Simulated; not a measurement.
# KF (Fm-3m): H_F, q = 0, part 2 of 2

How does the lattice of KF (Fm-3m) respond to H_F at charge 0, and which states lie at the filling edge? The model is a cell of 54 host atoms with 1 F taken out and 1 H put in.

Plane-wave PAW DFT, PBEsol; relaxation and single points of a defect supercell.

So far: The structure; Relaxing the atoms, PBEsol.

### 3. Single point

Level of this step: plane-wave PAW DFT, PBEsol; single point of a neutral defect supercell on the structure relaxed with PBEsol; PAW set soft_1.

The relaxed structure is kept and the sampling changed to a 2×2×2 shifted mesh. This run also reports how far each state near the gap is spread.

The sampling is now a 2×2×2 shifted mesh.

Contents of q0.point/input.yaml:

```yaml
crystal:
  checkpoint: "../q0.relax.run"
  host: checkpoint
basis:
  ecutwfc: 420
  xc_grid: 2
hamiltonian:
  xc: pbesol
  pseudopotentials: { kind: paw, paw: { folder: soft_1 }, xc_functional: pbe }
kpoints:
  mp_grid: { grid: [2, 2, 2], shift: [0.5, 0.5, 0.5] }
scf:
  occupations: { method: fermi_dirac, width: 0.01 }
  max_iter: 100
output:
  forces: true
  eigenvalues: true
  charged_corrections:
    epsilon: 2.02
    static_epsilon: 6.21
    defect_position: [0.5, 0.5, 0.5]
  eigenstates: { localisation: true }
  populations: true
  band_densities: [{ bands: [v1, v1] }, { bands: [c1, c1] }]
  write_density: true
  write_potential: true
  volumetric_format: npy
checkpoint:
  read: "../q0.relax.run"
  write: "../q0.point.run"
  compress: false
  write_wavefunctions: false
  write_every: 100000
```

Launch:

```
dft run input.yaml --threads 4 --pin off --max-ram 7536MiB --backend cpu --events-out ev --progress --plain --runs-dir out
```

Numbers of over 12 decimals in the logs are rounded to 6 here.

Output:

```text
[...]
crystal.checkpoint: the structure is that of <dir>, a `relax` run, at its step 4: its result, under pbesol at a charge of 0 e; 54 atoms read, 0 with a starting moment; crystal.structure_sha256 for this input is
[...]
Crystal: 54 atoms, lattice volume = 1009.949 Å³
Basis set: ecut = 420 eV, 19795 PW (Γ), exchange–correlation on 160×160×160 points (8 copies of the dense FFT grid, shifted against one another)
Bands: 267, of which v1, the nominal top of the filled ones, is band 213 counted from 1 (212 counted from 0)
Symmetry: 1 space group operations
[...]
k-points: 4 of 8 (time reversal used)
[...]
SCF iter   5: F=-61828.926775 eV  HF=-61828.926775 eV  |F-HF|=4.11e-9  |Δ(HF+E_count)|=   4.15e-9  Δρ=7.33e-7  dr2=5.68e-9  ethr=2.35e-11  ⟨swp⟩=15.5  Hψ=7486  notcnv=0
SCF 1 converged in 5 iterations: F = -61828.926775 eV  dr2 = 5.68e-9
[...]
SCF converged after 5 iterations
Free energy (F): -61828.926775 eV
[...]
Internal energy: -61828.926775 eV  (E = F + TS)
E sigma→0 (E₀):  -61828.926775 eV
Fermi energy:    5.847036 eV
[...]
--- Forces (eV/Å), atoms counted from 1 ---
  atom   1  K      0.00613204     0.00405402     0.00561775
  atom   2  F     -0.00142664    -0.00075329    -0.00649667
  [... 13 atoms left out ...]
  atom  16  F      0.00367915    -0.00101473    -0.00603615
  [... 7 atoms left out ...]
  atom  24  F      0.00148429     0.00599243    -0.00428619
  [... 3 atoms left out ...]
  atom  28  H      0.00920020    -0.00271349    -0.00187123
  atom  29  K     -0.00122913    -0.00390168     0.00941973
  atom  30  F      0.00401107     0.00702834     0.00453286
  [... 2 atoms left out ...]
  atom  33  K     -0.00701101    -0.00264616    -0.00386566
  [... 1 atom left out ...]
  atom  35  K     -0.01231523     0.00225016     0.00496881
  [... 9 atoms left out ...]
  atom  45  K     -0.00402165     0.00452766     0.00051430
  [... 1 atom left out ...]
  atom  47  K     -0.00033045    -0.00363790     0.00537478
  [... 3 atoms left out ...]
  atom  51  K      0.00749044    -0.00684901    -0.00227175
  [... 3 atoms left out ...]
  max |Σ_I F_I| component: 1.41e-6 eV/Å
--- Band table (eV) ---
[...]
[... further k-points left out ...]
--- Löwdin populations: 54 sites ---
  site symbol       q [e]
     0      K      8.1435
     1      F      7.7737
  [... 13 atoms left out ...]
    15      F      7.7742
  [... 7 atoms left out ...]
    23      F      7.7742
  [... 3 atoms left out ...]
    27      H      1.5813
    28      K      8.1795
    29      F      7.7742
  [... 2 atoms left out ...]
    32      K      8.1798
  [... 1 atom left out ...]
    34      K      8.1794
  [... 9 atoms left out ...]
    44      K      8.1800
  [... 1 atom left out ...]
    46      K      8.1797
  [... 3 atoms left out ...]
    50      K      8.1797
  [... 3 atoms left out ...]
  spilling = 0.005181 (of n_electrons = 426.000000)
--- Band densities, each state counted as filled ---
  window                                       electrons  max residual (eV)  cut levels
  bands: [v1, v1]                               2.000000             2.7e-9           0
  bands: [c1, c1]                               2.000000             1.6e-4           0
```

Run time: 67 s. Hardware: 4 threads of Intel Xeon Platinum 8259CL at 2.50GHz (Skylake/Cascade Lake), shared host; peak memory 4.7 GiB.

The column dr2 measures how far the density is from self-consistency, as an energy; F and HF (Harris–Foulkes) agree once it is small.

Under PBEsol at a 2×2×2 shifted mesh the largest force component on this structure is 0.01 eV/Å.

From eigenstates.tsv, first k-point; energies on the run's zero. The participation number counts the atoms that a state is spread over, of 54; bands count from 0.

| spin | band | energy (eV) | occupation | participation | largest share on | share |
| --- | --- | --- | --- | --- | --- | --- |
| both | 207 | 1.349 | 2.00 | 20.5 | F20 | 0.08 |
| both | 208 | 1.349 | 2.00 | 21.5 | F8 | 0.07 |
| both | 209 | 1.350 | 2.00 | 18.6 | F4 | 0.09 |
| both | 210 | 1.389 | 2.00 | 23.4 | F4 | 0.06 |
| both | 211 | 1.389 | 2.00 | 23.4 | F4 | 0.06 |
| both | 212 | 3.784 | 2.00 | 1.5 | H28 | 0.81 |
| both | 213 | 7.891 | 0.00 | 53.2 | F52 | 0.02 |
| both | 214 | 9.066 | 0.00 | 49.5 | H28 | 0.05 |
| both | 215 | 9.408 | 0.00 | 21.1 | H28 | 0.14 |
| both | 216 | 9.412 | 0.00 | 21.2 | H28 | 0.14 |
| both | 217 | 9.708 | 0.00 | 35.7 | H28 | 0.09 |

Under PBEsol at the first k-point of a 2×2×2 shifted mesh, the highest filled state is spread over 2 of 54 atoms, and the lowest empty one, 4.11 eV above it, is spread over 53 of 54 atoms.

Valence electrons by atom (Löwdin), nearest atoms first, with the excess over far atoms of the same element, which can also hold differences between inequivalent host sites (the log counts sites from 0):

```csv
atom,distance from the centre (Å),electrons,excess
H28,0.01,1.581,-
K33,2.69,8.180,0.036
K35,2.70,8.179,0.036
K45,2.70,8.180,0.037
K29,2.70,8.179,0.036
K51,2.70,8.180,0.036
K47,2.70,8.180,0.036
F30,3.75,7.774,0.000
```

Smooth density of the highest filled band in the ac plane at fractional y = 0.500, through the centre, with atoms of F and H within 0.45 Å of it.

Ten steps, logarithmic in the rise over the least value, from '_' (0.0 Å⁻³) to '@' (1.1 Å⁻³), each cell a mean:
```
________________________________________________________________
________________________________________________________________
________________________________________________________________
________________________________________________________________
____________..__________________..______________________________
________________________________________________________________
________________________________________________________________
______________________..........________________________________
____________________..::::------::..____________________________
____________________..::--==++++==--::..________________________
____________________..::==++######++==::..______________________
______________________::--++##@@@@%%++==::..____________________
______________________..::==**%%@@%%**++--..____________________
________________________..::--++******==--::..__________________
__________________________..::----====----::..__________________
______________________________....::::::::..____________________
____________________________________....________________________
________________________________________________________________
________________________________________________________________
________________________________..__________________..__________
________________________________________________________________
________________________________________________________________
________________________________________________________________
________________________________________________________________
```
Columns run along a (11.3 Å), rows up along c (11.3 Å). Atoms in or near the plane, at fractional coordinates: F at (0.17, 0.17), F at (0.17, 0.50), F at (0.17, 0.83), F at (0.50, 0.17), H at (0.50, 0.50), F at (0.50, 0.83), F at (0.83, 0.17), F at (0.83, 0.50), F at (0.83, 0.83).

Smooth density of the lowest empty band in the ac plane at fractional y = 0.500, through the centre, with atoms of F and H within 0.45 Å of it.

Values in units of 1e-2 Å⁻³, 13 rows by 16 columns, each cell a mean:
```
0.3 0.2 0.2 0.3 0.3 0.3 0.2 0.1 0.2 0.3 0.3 0.2 0.2 0.2 0.3 0.3
0.3 0.1 0.7 0.2 0.2 0.2 0.1 0.5 0.4 0.2 0.3 0.2 0.2 0.6 0.2 0.3
0.3 0.2 0.5 0.3 0.1 0.2 0.2 0.2 0.5 0.1 0.2 0.2 0.1 0.8 0.2 0.2
0.3 0.3 0.2 0.1 0.2 0.2 0.2 0.1 0.1 0.1 0.2 0.2 0.2 0.2 0.1 0.2
0.3 0.2 0.2 0.2 0.2 0.2 0.2 0.1 0.1 0.1 0.2 0.2 0.2 0.2 0.3 0.3
0.2 0.1 0.2 0.1 0.2 0.2 0.2 0.4 0.2 0.1 0.1 0.1 0.1 0.2 0.2 0.3
0.2 0.1 1.0 0.3 0.1 0.1 0.1 0.7 1.1 0.2 0.1 0.1 0.1 1.1 0.2 0.2
0.3 0.2 0.1 0.1 0.1 0.1 0.1 0.1 0.3 0.2 0.2 0.2 0.2 0.1 0.1 0.2
0.3 0.3 0.2 0.2 0.2 0.2 0.1 0.1 0.1 0.2 0.2 0.2 0.2 0.2 0.2 0.3
0.2 0.1 0.1 0.2 0.2 0.2 0.1 0.1 0.1 0.2 0.2 0.2 0.1 0.1 0.2 0.3
0.3 0.1 1.0 0.3 0.2 0.2 0.1 0.5 0.6 0.1 0.2 0.2 0.1 0.9 0.2 0.3
0.3 0.2 0.2 0.2 0.1 0.3 0.2 0.1 0.4 0.1 0.2 0.3 0.2 0.4 0.1 0.2
0.3 0.3 0.3 0.2 0.2 0.3 0.3 0.2 0.2 0.2 0.2 0.3 0.3 0.3 0.2 0.3
```
Columns run along a (11.3 Å), rows up along c (11.3 Å). Atoms in or near the plane, at fractional coordinates: F at (0.17, 0.17), F at (0.17, 0.50), F at (0.17, 0.83), F at (0.50, 0.17), H at (0.50, 0.50), F at (0.50, 0.83), F at (0.83, 0.17), F at (0.83, 0.50), F at (0.83, 0.83).

Electrostatic potential energy in the ac plane at fractional y = 0.500, through the centre, with atoms of F and H within 0.45 Å of it. With pseudopotentials it is smooth inside the atoms' cores, unlike the true potential.

Ten even steps from '0' (-35 eV) to '9' (9 eV), each cell a mean:
```
99999999999999999999999999999999
99999999999999999999999999999999
99973489999999535999999984379999
99960017999999400299999982005999
99995104999999830169999997202899
99999878999999997699999999977999
99999999999999999999999999999999
99999999999999999999999999999999
99999999999999999999999999999999
99999999999999999999999999999999
99973489999999989999999984369999
99960017999999943899999982005999
99995004999999985799999997202899
99999868999999999999999999977999
99999999999999999999999999999999
99999999999999999999999999999999
99999999999999999999999999999999
99999999999999999999999999999999
99973489999999535999999984379999
99970017999999400399999982005999
99995104999999830169999997202899
99999868999999997699999999977999
99999999999999999999999999999999
99999999999999999999999999999999
```
Columns run along a (11.3 Å; values clipped at the 3rd and 97th percentile), rows up along c (11.3 Å). Atoms in or near the plane, at fractional coordinates: F at (0.17, 0.17), F at (0.17, 0.50), F at (0.17, 0.83), F at (0.50, 0.17), H at (0.50, 0.50), F at (0.50, 0.83), F at (0.83, 0.17), F at (0.83, 0.50), F at (0.83, 0.83).

From the caveats of place-levels on the PBEsol run of this state at a 2×2×2 shifted mesh, each cut to its opening words:

- charge 0: its alignment with the host at atomic sites is doubtful: the cell is too small to show whether the defect's potential has decayed: take a larger one

### 4. Results

| Item | Value |
| --- | --- |
| charge | 0 |
| total moment | none, the run has no spin polarisation |
| energy gained in the first finished relaxation of this state as set up | 0.20 eV, from the randomly displaced start |
| largest displacement from the ideal sites | 0.05 Å |
| neighbours of H28 | K 2.69, K 2.70, K 2.70, K 2.70, K 2.70, K 2.70 Å |
| move of H28 off its site | 0.01 Å |
| highest filled state at the first k-point | spread over 2 of 54 atoms |
| lowest empty state at the first k-point | 4.11 eV above it, spread over 53 of 54 atoms |

**Reading.** At charge 0 the cell relaxes by 0.20 eV from its start (a figure that depends in part on that start) in its first finished relaxation; after the last one (PBEsol) atoms stand up to 0.05 Å from the ideal sites; at the first k-point the highest filled state is spread over 2 of 54 atoms and the lowest empty one lies 4.11 eV above it. place-levels (PBEsol) holds charge 0 at 0 μB, and puts (+1/0) at 1.30 eV and (0/−1) at 6.22 eV (with band filling) above the valence top, with a gap of 6.15 eV. The energy fell by 0.200 eV from the randomly displaced start; against the sites as typed, K29 ends farthest off, by 0.05 Å, once the mean shift is taken out. Keep in mind: PBEsol makes the gap too small and tends to spread out bound carriers.

[Logs are printed without paths, hosts, clocks, repeated set-up lines and the standing remarks that a program may print on its own settings, such as how far it seeks lower states.]

[Hosts, paths, dates, database ids (printed as entryN), source tags and the programs' standing remarks are cut or masked in the printed files.]

[A defect's name tells the site on which it was built; relaxed atoms can leave that site.]

[For some hosts the program warned that the k-mesh of the response run may be too coarse for force constants and the static dielectric constant; such warnings are not shown here.]
